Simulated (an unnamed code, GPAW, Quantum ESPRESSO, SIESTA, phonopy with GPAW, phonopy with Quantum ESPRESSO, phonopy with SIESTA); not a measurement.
# ZnS (F-43m): zone-centre modes from displaced atoms

Wanted: relaxed cell and Γ modes of ZnS (F-43m), from more than one program.

Method: DFT PBE, scalar-relativistic, plane waves, PAW (first level), in the unnamed code.

**What experiment says.**

For ZnS, sphalerite (zinc blende) (untreated commercial multispectral-grade CVD/HIP polycrystalline window), “On the Surface Hardening of Zinc Sulfide Windows by Gallium Sulfide” (2024, pmc:11595366) gives, by powder X-ray diffraction: lattice constant a (cubic a, untreated; bracketed figure appears to be the next digit …) 5.411 Å [commercial polycrystalline ceramic window; bracketed digit ambiguous (next digit or …].

For ZnS, zincblende (literature value, sample not described, 19 K), “Electronic, vibrational, and thermodynamic properties of ZnS (zincblende and rocksalt structure)” (2009, arxiv:0911.5022) quotes earlier work: band gap (direct gap E0 at Gamma) 3.85 eV [literature value at 19 K; includes electron-phonon renormalization, which the paper puts …].

The database entry behind the starting cell differs from later determinations by our own check (about 0.1 % short), so it need not match the best structure at ambient conditions.

**1. Set-up**

Symmetry: F-43m, No. 216, cubic system. The conventional cell has a = 5.404 Å, b = 5.404 Å, c = 5.404 Å, α = 90.00°, β = 90.00°, γ = 90.00°. Nearest to Zn lie 4 S at 2.34 Å. Nearest to S lie 4 Zn at 2.34 Å. Farther neighbours and most contacts between anions are not listed.

**2. A probe with smearing**

A cheap run with smearing and empty bands tells whether the crystal has a gap, which sets the smearing width and the k meshes later on.

File input.yaml:

```yaml
crystal:
  lattice:
    - [-2.702, 0.0, 2.702]
    - [0.0, 2.702, 2.702]
    - [-2.702, 2.702, 0.0]
  atoms:
    - { symbol: Zn, position: [0.25, 0.25, 0.25] }
    - { symbol: S, position: [0.0, 0.0, 0.0] }
kpoints:
  mp_grid: { grid: [6, 6, 6] }
hamiltonian:
  xc: pbe
scf:
  occupations: { method: gaussian, width: 0.1 }
output:
  forces: true
  stress: true
  eigenvalues: true
```

On the command line:

```bash
> dft run input.yaml --threads 2 --pin off --max-ram 5120MiB --backend cpu --events-out ev --progress --plain --runs-dir out
```

Numbers of over 12 decimals in the logs are rounded to 6 here.

What it wrote:

```text
Engine: dft, x86_64-unknown-linux-gnu
Pseudopotentials: kind: paw
Pseudopotential: Zn, paw, valence charge 12, recommended cutoff 420 eV (normal), Zn.paw
Pseudopotential: S, paw, valence charge 6, recommended cutoff 420 eV (normal), S.paw
Functional definition: PBE
  parameter kappa = 0.804
  parameter beta = 0.066725
  exchange = pbe_x(kappa = kappa, mu = beta*pi^2/3)
  correlation = pbe_c(beta = beta)
Crystal: 2 atoms, lattice volume = 39.454 Å³
Basis set: ecut = 420 eV, 749 PW (Γ), exchange–correlation on 54×54×54 points (8 copies of the dense FFT grid, shifted against one another)
Bands: 13, of which v1, the nominal top of the filled ones, is band 9 counted from 1 (8 counted from 0)
Symmetry: 24 space group operations
Space group: F-43m (ITA 216), of the structure as read, at distance tolerance 3.4e-5 Å
k-points: 16 of 216 (time reversal used)
[...]
E_aug_tail   = -0.000361  (compensation charges beyond the density's cutoff)
  E_ewald      = -1253.379294
  E_smearing   = -0.000000  (= −TS)
  E_closure    = -0.000000  (closes the sum)
  Σ components = -4222.727019   (vs F -4222.727019, Δ=0.00e0)
--- Forces (eV/Å), atoms counted from 1 ---
  atom   1  Zn     0.00000000     0.00000000     0.00000000
  atom   2  S     -0.00000000    -0.00000000     0.00000000
  max |Σ_I F_I| component: 4.63e-17 eV/Å
--- Stress (GPa, compression-positive) ---
        1.617475      -0.000000       0.000000
       -0.000000       1.617475       0.000000
        0.000000       0.000000       1.617475
  P = ⅓ Tr σ = 1.6175 GPa (16.175 kbar)
--- Band table (eV; the first three rows and the last of 16) ---
  k-point 0: bands = [... 5 lower, -0.0476, 5.7892, 5.7892, 5.7892, 7.8976, 12.1571, 12.1571, 12.1571]
  k-point 1: bands = [... 5 lower, -0.0495, 4.1064, 5.5431, 5.5431, 9.0063, 12.1433, 12.5564, 12.5564]
  k-point 2: bands = [... 5 lower, -0.0359, 1.8997, 5.1150, 5.1150, 9.2203, 12.8020, 12.8020, 13.6062]
  k-point 15: bands = [... 5 lower, 0.3066, 1.2090, 3.1649, 3.1923, 10.6253, 11.1242, 14.7680, 14.7909]
[key lines of the parts left out:]
SCF converged after 6 iterations
Free energy (F): -4222.727019 eV
Fermi energy:    6.846021 eV
```

It took 1.5 s on 2 threads of AMD EPYC 9R14 (Zen 4), shared host; peak memory 0.35 GiB; 1.7 s of CPU time.

Numbers from this step:

| Property | Result |
| --- | --- |
| pressure | 1.617 GPa |
| gap on the k-mesh | 2.108 eV |
| volume per atom | 19.73 Å³ |

A gap of 2.1 eV opens on this mesh, so the crystal is taken as an insulator; the start stands at 1.6 GPa.

**3. Relaxing the cell and atoms**

Harmonic phonons need atoms free of forces, and the cell at zero pressure is wanted, so the reference level first brings cell and atoms to rest.

input.yaml, the sections that differ from step 2:

```yaml
kpoints:
  mp_grid: { grid: [8, 8, 8] }
scf:
  occupations: { method: gaussian, width: 0.02 }
relax:
  adjacent_minimum: "off"
  f_tol: 0.005
  max_steps: 80
  cell: { stress_tol: 0.05 }
# crystal, hamiltonian, output: as in step 2
```

What it wrote:

```text
[...]
Crystal: 2 atoms, lattice volume = 39.454 Å³
Basis set: ecut = 420 eV, 749 PW (Γ), exchange–correlation on 54×54×54 points (8 copies of the dense FFT grid, shifted against one another)
Bands: 13, of which v1, the nominal top of the filled ones, is band 9 counted from 1 (8 counted from 0)
Symmetry: 24 space group operations
[...]
k-points: 29 of 512 (time reversal used)
[...]
SCF iter   1: F=—  HF=-4222.729577 eV  |F-HF|=—  |Δ(HF+E_count)|=         —  Δρ=5.92e-4  dr2=1.79e-4  ethr=1.77e-3  ⟨swp⟩=5.8  Hψ=2294  notcnv=0
[...]
SCF iter   6: F=-4222.729877 eV  HF=-4222.729877 eV  |F-HF|=8.13e-9  |Δ(HF+E_count)|=   5.33e-7  Δρ=3.60e-6  dr2=2.20e-9  ethr=5.56e-10  ⟨swp⟩=2.7  Hψ=1429  notcnv=0
SCF 1 converged in 6 iterations: F = -4222.729877 eV  dr2 = 2.20e-9
[...]
relax step   1: F+E_penalty+E_count = -4222.72987708 eV  Δ(F+E_penalty+E_count) = +0.000e0 eV  max|allowed force component| = 6.476e-17 eV/Å  Δτ_max = 0.0000 Å  P = +1.599 GPa  Ω = 39.454 Å³  (6 SCF iters, dr2 threshold 1.00e-7 eV, accepted)
[...]
relax step   2: F+E_penalty+E_count = -4222.73314442 eV  Δ(F+E_penalty+E_count) = -3.267e-3 eV  max|allowed force component| = 3.932e-17 eV/Å  Δτ_max = 0.0000 Å  P = +0.679 GPa  Ω = 39.944 Å³  energy of the carried Pulay correction = -2.050e-4 eV  (5 SCF iters, dr2 threshold 2.00e-7 eV, accepted)
[...]
relax step   4: F+E_penalty+E_count = -4222.73417737 eV  Δ(F+E_penalty+E_count) = -3.790e-4 eV  max|allowed force component| = 6.476e-17 eV/Å  Δτ_max = 0.0000 Å  P = +0.023 GPa  Ω = 40.314 Å³  stress off target by 2.34e-2 GPa  SCF on the basis re-selected at this cell (its energy is not comparable with the rows above)  (6 SCF iters)
basis re-selected at this cell: Δ(F+E_penalty+E_count) = -3.790e-4 eV, ΔP = -0.001 GPa vs the last step (what re-selecting the basis moved, of the pressure what is left beyond the Pulay correction that the steps carried, after the strain that the cell walked since its last selection, with what the two solves' SCF thresholds leave and, on support functions, any second-order correction that the steps lacked; it is no m [...]
SCF converged after 6 iterations
Free energy (F): -4222.734177 eV
[...]
Internal energy: -4222.734177 eV  (E = F + TS)
E sigma→0 (E₀):  -4222.734177 eV
Fermi energy:    6.517982 eV
[...]
--- Stress (GPa, compression-positive) ---
        0.023410      -0.000000       0.000000
       -0.000000       0.023410       0.000000
        0.000000       0.000000       0.023410
  P = ⅓ Tr σ = 0.0234 GPa (0.234 kbar)
--- Band table (eV; the first three rows and the last of 29) ---
  k-point 0: bands = [... 5 lower, -0.2683, 5.5098, 5.5098, 5.5098, 7.5260, 11.8941, 11.8941, 11.8941]
  k-point 1: bands = [... 5 lower, -0.2698, 4.4092, 5.3680, 5.3680, 8.3490, 11.7884, 12.1393, 12.1393]
  k-point 2: bands = [... 5 lower, -0.2668, 2.7282, 5.0583, 5.0583, 8.9154, 12.3772, 12.5011, 12.5011]
  k-point 28: bands = [... 5 lower, 0.1103, 1.0239, 2.8648, 2.8794, 11.2051, 11.4366, 13.3152, 13.7131]
--- Relaxed structure (3 steps of the walk, 3 accepted, 1 SCFs on fresh bases) ---
  F+E_penalty+E_count = -4222.73417737 eV   max|allowed force component| = 6.476e-17 eV/Å   (the final SCF, on the basis selected at the relaxed cell)
  cell:  # Å, volume = 40.3139 Å³
    - [-2.721499, 0, 2.721499]
    - [0, 2.721499, 2.721499]
    - [-2.721499, 2.721499, 0]
  atoms:
    - { symbol: Zn, position: [0.25, 0.25, 0.25] }
    - { symbol: S, position: [0, 0, 0] }
```

It took 2.3 s on 2 threads; peak memory 0.39 GiB; 4.2 s of CPU time.

Relaxation path:

| step | energy less that of the first step (eV) | largest force component (eV/Å) | pressure (GPa) | volume (Å³) |
| --- | --- | --- | --- | --- |
| 1 | 0.0000 | 0.0000 | 1.60 | 39.45 |
| 2 | -0.0033 | 0.0000 | 0.68 | 39.94 |
| 3 | -0.0039 | 0.0000 | 0.02 | 40.31 |
| 4* | -0.0043 | 0.0000 | 0.02 | 40.31 |

Relaxation steps marked * repeat the geometry before them on a plane-wave basis chosen anew for their cell, so energy and pressure can jump there.

Forces are held to the 24 operations that the run works with; a distortion that breaks them can't arise in this run.

| conventional cell, symmetrised | before | after | change |
| --- | --- | --- | --- |
| a (Å) | 5.404 | 5.443 | +0.7 % |
| b (Å) | 5.404 | 5.443 | +0.7 % |
| c (Å) | 5.404 | 5.443 | +0.7 % |
| volume (Å³/atom) | 19.73 | 20.16 | +2.2 % |

The relaxed structure:

```cif
data_structure
_symmetry_space_group_name_H-M 'P 1'
_symmetry_Int_Tables_number 1
_cell_length_a 3.8488
_cell_length_b 3.8488
_cell_length_c 3.8488
_cell_angle_alpha 60.000
_cell_angle_beta 60.000
_cell_angle_gamma 60.000
_cell_volume 40.31
loop_
_atom_site_label
_atom_site_type_symbol
_atom_site_fract_x
_atom_site_fract_y
_atom_site_fract_z
_atom_site_occupancy
Zn1 Zn 0.25000 0.25000 0.25000 1
S2 S 0.00000 0.00000 0.00000 1
```

Worked out from the results:

| Item | Value |
| --- | --- |
| pressure | 0.02341 GPa |
| gap on the k-mesh | 2.016 eV |
| volume per atom | 20.16 Å³ |

**4. Tight relaxation**

Linear response wants forces and stress near zero, so the relaxation is tightened. Mesh or smearing change with it, which can move the cell a little.

input.yaml, the sections that differ from step 3:

```yaml
crystal:
  lattice:
    - [-2.7214990759, 0.0, 2.7214990759]
    - [0.0, 2.7214990759, 2.7214990759]
    - [-2.7214990759, 2.7214990759, 0.0]
  atoms:
    - { symbol: Zn, position: [0.25, 0.25, 0.25] }
    - { symbol: S, position: [0.0, 0.0, 0.0] }
scf:
  occupations: { method: fixed }
relax:
  adjacent_minimum: "off"
  f_tol: 0.001
  max_steps: 60
  cell: { stress_tol: 0.01 }
# kpoints, hamiltonian, output: as in step 3
```

What it wrote:

```text
[...]
Crystal: 2 atoms, lattice volume = 40.314 Å³
Basis set: ecut = 420 eV, 749 PW (Γ), exchange–correlation on 54×54×54 points (8 copies of the dense FFT grid, shifted against one another)
Bands: 13, of which v1, the nominal top of the filled ones, is band 9 counted from 1 (8 counted from 0)
Symmetry: 24 space group operations
[...]
k-points: 29 of 512 (time reversal used)
[...]
SCF iter   1: F=—  HF=-4222.733979 eV  |F-HF|=—  |Δ(HF+E_count)|=         —  Δρ=5.99e-4  dr2=1.97e-4  ethr=1.77e-3  ⟨swp⟩=4.8  Hψ=1980  notcnv=0  defer=52
[...]
SCF iter   6: F=-4222.734177 eV  HF=-4222.734177 eV  |F-HF|=7.90e-9  |Δ(HF+E_count)|=   3.69e-7  Δρ=3.37e-6  dr2=2.17e-9  ethr=5.56e-10  ⟨swp⟩=7.0  Hψ=2054  notcnv=0
SCF 1 converged in 6 iterations: F = -4222.734177 eV  dr2 = 2.17e-9
[...]
relax step   1: F+E_penalty+E_count = -4222.73417737 eV  Δ(F+E_penalty+E_count) = +0.000e0 eV  max|allowed force component| = 3.701e-17 eV/Å  Δτ_max = 0.0000 Å  P = +0.023 GPa  Ω = 40.314 Å³  (6 SCF iters, dr2 threshold 1.00e-7 eV, accepted)
[...]
relax step   2: F+E_penalty+E_count = -4222.73417512 eV  Δ(F+E_penalty+E_count) = +2.245e-6 eV  max|allowed force component| = 5.551e-17 eV/Å  Δτ_max = 0.0000 Å  P = +0.010 GPa  Ω = 40.322 Å³  energy of the carried Pulay correction = -3.056e-6 eV  (4 SCF iters, dr2 threshold 1.36e-9 eV, accepted)
[...]
relax step   4: F+E_penalty+E_count = -4222.73417301 eV  Δ(F+E_penalty+E_count) = -5.093e-11 eV  max|allowed force component| = 2.776e-17 eV/Å  Δτ_max = 0.0000 Å  P = +0.000 GPa  Ω = 40.327 Å³  stress off target by 1.46e-4 GPa  SCF on the basis re-selected at this cell (its energy is not comparable with the rows above)  (5 SCF iters)
[...]
SCF converged after 5 iterations
Free energy (F): -4222.734173 eV
[...]
Internal energy: -4222.734173 eV  (E = F + TS)
E sigma→0 (E₀):  -4222.734173 eV
Fermi energy:    5.505490 eV
[...]
--- Stress (GPa, compression-positive) ---
        0.000146       0.000000       0.000000
        0.000000       0.000146       0.000000
        0.000000       0.000000       0.000146
  P = ⅓ Tr σ = 0.0001 GPa (0.001 kbar)
--- Band table (eV; the first three rows and the last of 29) ---
  k-point 0: bands = [... 5 lower, -0.2717, 5.5055, 5.5055, 5.5055, 7.5203, 11.8901, 11.8901, 11.8901]
  k-point 1: bands = [... 5 lower, -0.2733, 4.4051, 5.3638, 5.3638, 8.3434, 11.7841, 12.1351, 12.1351]
  k-point 2: bands = [... 5 lower, -0.2702, 2.7247, 5.0543, 5.0543, 8.9101, 12.3721, 12.4968, 12.4968]
  k-point 28: bands = [... 5 lower, 0.1066, 1.0213, 2.8621, 2.8764, 11.2009, 11.4308, 13.3102, 13.7090]
--- Relaxed structure (3 steps of the walk, 3 accepted, 1 SCFs on fresh bases) ---
[...]
cell:  # Å, volume = 40.3275 Å³
    - [-2.721804, 0, 2.721804]
    - [0, 2.721804, 2.721804]
    - [-2.721804, 2.721804, 0]
  atoms:
    - { symbol: Zn, position: [0.25, 0.25, 0.25] }
    - { symbol: S, position: [0, 0, 0] }
```

Elapsed: 2.1 s, on 2 threads; peak memory 0.38 GiB; 3.8 s of CPU time.

Little changed from the start: no atom moved by 0.005 Å and no cell edge by 0.1 %.

Worked out from the results:

```
pressure          : 1.46e-4 GPa
gap on the k-mesh : 2.015 eV
```

The pressure is down to 1.5e-4 GPa, small enough for phonons.

**5. Linear response in the unnamed code**

Linear response needs no supercell and no finite shift, so it serves as the reference. The response to a field is asked too, for the Born charges and infrared strengths.

input.yaml, the sections that differ from step 4:

```yaml
crystal:
  lattice:
    - [-2.7218044871, 0.0, 2.7218044871]
    - [0.0, 2.7218044871, 2.7218044871]
    - [-2.7218044871, 2.7218044871, 0.0]
  atoms:
    - { symbol: Zn, position: [0.25, 0.25, 0.25] }
    - { symbol: S, position: [0.0, 0.0, 0.0] }
output:
  eigenvalues: true
phonons:
  method: dfpt
  dielectric: true
  rigid_motions: translations
# kpoints, hamiltonian, scf: as in step 4
# relax: removed
```

What it wrote:

```text
[...]
Crystal: 2 atoms, lattice volume = 40.327 Å³
Basis set: ecut = 420 eV, 749 PW (Γ), exchange–correlation on 54×54×54 points (8 copies of the dense FFT grid, shifted against one another)
Bands: 13, of which v1, the nominal top of the filled ones, is band 9 counted from 1 (8 counted from 0)
Symmetry: 24 space group operations
k-points: 95 of 512 (irreducible under 4 space group operations, time reversal used)
[...]
SCF iter   1: F=—  HF=-4222.733949 eV  |F-HF|=—  |Δ(HF+E_count)|=         —  Δρ=5.99e-4  dr2=1.98e-4  ethr=1.77e-3  ⟨swp⟩=4.8  Hψ=6438  notcnv=0  defer=180
[...]
SCF iter   7: F=-4222.734173 eV  HF=-4222.734173 eV  |F-HF|=3.27e-11  |Δ(HF+E_count)|=   9.36e-9  Δρ=4.50e-7  dr2=6.83e-11  ethr=1.00e-12  ⟨swp⟩=6.6  Hψ=8395  notcnv=0
SCF 1 converged in 7 iterations: F = -4222.734173 eV  dr2 = 6.83e-11
[...]
DFPT response loops at Γ: preconditioner auto → none (the input reference at scf.mixing.eps_inf says where Resta's filter doesn't serve); β = 0.50; Broyden in place of MSR1
── the response to a field inside a basis, on 8×8×8 k-points: an SCF that follows is theirs, and a resumed run solves both again ──
Bands: 10, of which v1, the nominal top of the filled ones, is band 9 counted from 1 (8 counted from 0)
k-points: 60 of 512 (irreducible under 6 space group operations, time reversal used)
[...]
Eigensolver: Dense (60 Hₖ)
SCF iter   1: F=—  HF=-4222.734187 eV  |F-HF|=—  |Δ(HF+E_count)|=         —  Δρ=1.91e-4  dr2=5.34e-6  ethr=1.00e-1
[...]
SCF iter   4: F=-4222.734184 eV  HF=-4222.734184 eV  |F-HF|=2.20e-8  |Δ(HF+E_count)|=   1.87e-6  Δρ=1.28e-5  dr2=4.53e-8  ethr=1.23e-8
SCF 1 converged in 4 iterations: F = -4222.734184 eV  dr2 = 4.53e-8
[...]
WARN: field response: ε∞ stands inside a basis, on 8×8×8 points; the force constants stand on the 8×8×8 k-mesh, whose period is 12.78 times the interband length at k = (0.0000, 0.0000, 0.0000), direct gap 2.015 eV, under 14: take them and everything formed from them as unconverged, and compare with a denser kpoints.mp_grid
SCF converged after 7 iterations
Free energy (F): -4222.734173 eV
[...]
Internal energy: -4222.734173 eV  (E = F + TS)
E sigma→0 (E₀):  -4222.734173 eV
Fermi energy:    5.505486 eV
[...]
--- Band table (eV; the first three rows and the last of 95) ---
  k-point 0: bands = [... 5 lower, -0.2717, 5.5055, 5.5055, 5.5055, 7.5203, 11.8901, 11.8901, 11.8901]
  k-point 1: bands = [... 5 lower, -0.2733, 4.4051, 5.3638, 5.3638, 8.3434, 11.7841, 12.1351, 12.1351]
  k-point 2: bands = [... 5 lower, -0.2702, 2.7247, 5.0543, 5.0543, 8.9101, 12.3721, 12.4968, 12.4968]
  k-point 94: bands = [... 5 lower, -0.0634, 1.0331, 3.3635, 3.3635, 8.9573, 9.5726, 16.3072, 17.2960]
--- Phonons (Γ-DFPT): 2 representative perturbations + reference, on 95 of 512 k-points (Σ response iterations 6) ---
  k mesh reduced under 4 symmetry operations, with k and −k counted as one. Each operation leaves every solved perturbation unchanged. A smaller set is not considered because the run solves the response to a homogeneous field
  ASR residual: 3.768e-4 → 0.000e0 eV/Å²; symmetrization residual: 1.205e-6 eV/Å²
  ASR residual per site (eV/Å²): 1.03e-4 3.77e-4
  Γ frequencies (cm⁻¹): 0.00 0.00 0.00 260.02 260.02 260.02
  ε∞ (high-frequency dielectric tensor):
        5.947788     0.000000     0.000000
        0.000000     5.947788     0.000000
        0.000000     0.000000     5.947788
  ε⁰ (static dielectric tensor: ions relaxed, cell fixed):
        9.383449     0.000000     0.000000
        0.000000     9.383449    -0.000000
        0.000000    -0.000000     9.383449
  ε⁰ − ε∞ (ionic part):
        3.435661     0.000000     0.000000
        0.000000     3.435661    -0.000000
        0.000000    -0.000000     3.435661
  softest optical mode at Γ: 260.02 cm⁻¹; the repairs (sum rule, projections) moved no ω² at Γ by more than (1.80 cm⁻¹)²
  Born effective charges Z* (e; rows j = field, columns β = displacement):
    site 0:
         2.02363    0.00000    0.00000
         0.00000    2.02363    0.00000
         0.00000   -0.00000    2.02363
    site 1:
        -2.02363   -0.00000   -0.00000
        -0.00000   -2.02363   -0.00000
        -0.00000    0.00000   -2.02363
  Z* charge neutrality: 4.157e-4 e pre-enforcement
  solved inside a basis spanned on kpoints, on 8×8×8 k-points, its susceptibility summed on 12×12×12: ε∞ is read to err by 1.6e-2, Z* by 1.3e-2 e (field_mesh: kpoints solves on kpoints); Z* is corrected for what the basis lacks
  optical modes at Γ without the LO–TO term, one row a degenerate level:
      ω (cm⁻¹)  modes    IR ((D/Å)²/amu)
        260.02      3            13.1757
  optical modes at Γ + LO–TO along q̂ = [1.0000, 0.0000, 0.0000]:
      ω (cm⁻¹)  modes    IR ((D/Å)²/amu)
        260.02      2             8.7838
        326.59      1             4.3919
  optical modes at Γ + LO–TO along q̂ = [0.0000, 1.0000, 0.0000]:
      ω (cm⁻¹)  modes    IR ((D/Å)²/amu)
        260.02      2             8.7838
        326.59      1             4.3919
  optical modes at Γ + LO–TO along q̂ = [0.0000, 0.0000, 1.0000]:
      ω (cm⁻¹)  modes    IR ((D/Å)²/amu)
        260.02      2             8.7838
        326.59      1             4.3919
```

Wall time 14 s (2 threads); peak memory 0.58 GiB; 27 s of CPU time.

Numbers from this step:

```yaml
sum_rule_residual_before_enforcement: 3.77e-4 eV/Å²
miss_of_the_charge_sum_rule: 4.16e-4 e
estimated_error_of_the_dielectric_tensor: 0.01586
estimated_error_of_the_born_charges: 0.01270 e
highest_optical_zone_centre_mode_no_lo_to_term: 260.0 cm⁻¹
lowest_optical_zone_centre_mode: 260.0 cm⁻¹
mean_high_frequency_dielectric_constant: 5.948
largest_born_charge_in_size_third_of_the_trace: 2.024 e
mean_static_dielectric_constant: 9.383
highest_mode_moved_by_the_lo_to_term: 326.6 cm⁻¹
```

No LO-TO term; unit eigenvectors of the mass-weighted matrix. The modes at Γ (shares of kinetic energy by element, %):

| mode | frequency (cm⁻¹) | symmetry | Zn % | S % |
| --- | --- | --- | --- | --- |
| 1 | 0.0 | T2 | 67 | 33 |
| 2 | 0.0 | T2 | 67 | 33 |
| 3 | 0.0 | T2 | 67 | 33 |
| 4 | 260.0 | T2 | 33 | 67 |
| 5 | 260.0 | T2 | 33 | 67 |
| 6 | 260.0 | T2 | 33 | 67 |

Displacements in mode 4 (260.0 cm⁻¹), the largest set to 1:
```
Zn1  0.00  0.00 -0.49
S2   0.00  0.00  1.00
```

Transverse modes. Infrared lines, with heights relative to the strongest:

| position (cm⁻¹) | label | IR intensity ((D/Å)²/amu), degenerate modes summed, relative |
| --- | --- | --- |
| 260 | T2 | 100 |

The lowest optical mode at Γ lies at 260 cm⁻¹.

[end of part 1 of 3]

[Host names and launcher messages were left out of these logs when they were recorded.]

[Logs are printed without paths, hosts, clocks, repeated set-up lines and the standing remarks that a program may print on its own settings, such as how far it seeks lower states.]

[Hosts, paths, dates, database ids (printed as entryN), source tags and the programs' standing remarks are cut or masked in the printed files.]

[This study's Quantum ESPRESSO runs used version 7.5.]
